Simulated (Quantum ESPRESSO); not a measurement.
**ZrO2 (tetragonal): which axis gives way under pressure?**

Cell and atoms of tetragonal ZrO2 are relaxed at set pressures, to see how each axis shrinks. The phase is followed to these pressures whether or not it stays the stable one.

Calculated with Quantum ESPRESSO 7.5, PBEsol, PseudoDojo 0.4.1 norm-conserving potentials, cutoff 1170 eV, Fermi–Dirac smearing 0.02 eV, k-mesh 8×8×6, no spin polarisation, no spin-orbit coupling.

Reference cell, relaxed at zero pressure with PBEsol (P4_2/nmc): a = 3.5827 Å, b = 3.5827 Å, c = 5.1741 Å, α = 90.00°, β = 90.00°, γ = 90.00°.

```
atom       x       y       z
  Zr  0.0000  0.0000  0.0000
  Zr  0.5000  0.5000  0.5000
   O  0.0000  0.5000  0.2016
   O  0.0000  0.5000  0.7016
   O  0.5000  0.0000  0.2984
   O  0.5000  0.0000  0.7984
```

```
P (GPa)   a (Å)   c (Å)     c/a
  −3.99  3.6035  5.2338  1.4524
   0.00  3.5827  5.1741  1.4442
   4.99  3.5593  5.1124  1.4364
   9.98  3.5379  5.0611  1.4306
  14.98  3.5182  5.0173  1.4261
  29.96  3.4667  4.9136  1.4174
```

**Question.** Give the linear compressibility of each axis at zero pressure, and the edges at 19.99 GPa, a row left out above.

Least squares with l = l0 + l1 P + l2 P² gives for a: l0 = 3.5831 Å, l1 = −4.857e−3 Å/GPa, l2 = 3.25e−5 Å/GPa², so β = −l1/l0 = 1.355 × 10⁻³ GPa⁻¹ and the withheld edge is 3.4990 Å. The run itself gives 3.4999 Å, so the estimate misses by 0.0009 Å, more than the largest misfit of the fitted rows (0.0005 Å).

Least squares with l = l0 + l1 P + l2 P² gives for c: l0 = 5.1767 Å, l1 = −1.299e−2 Å/GPa, l2 = 1.42e−4 Å/GPa², so β = −l1/l0 = 2.510 × 10⁻³ GPa⁻¹ and the withheld edge is 4.9735 Å. The run itself gives 4.9787 Å, so the estimate misses by 0.0052 Å, more than the largest misfit of the fitted rows (0.0035 Å).

The compressibilities add to the volume compressibility, 2β_a + β_c = 5.221 × 10⁻³ GPa⁻¹, or B0 ≈ 192 GPa; a parabola over so wide a range errs a few per cent to the stiff side. The c axis is the softest, 1.9 times as compressible as a.

Measured cost of this study's runs, whether or not they are used above (Quantum ESPRESSO's pw.x, PBEsol, ZrO2, 6 atoms, k-mesh 8×8×6, cutoff 1170.1 eV), all on 8 MPI ranks of Arm Neoverse N1, shared host:

| run | runs | wall time |
| --- | --- | --- |
| cell relaxation | 1 | 99 s |
| cell relaxation and bands at fixed density | 7 | 1.9 to 6.7 min each |

[Logs are printed without paths, hosts, clocks, repeated set-up lines and the standing remarks that a program may print on its own settings, such as how far it seeks lower states.]
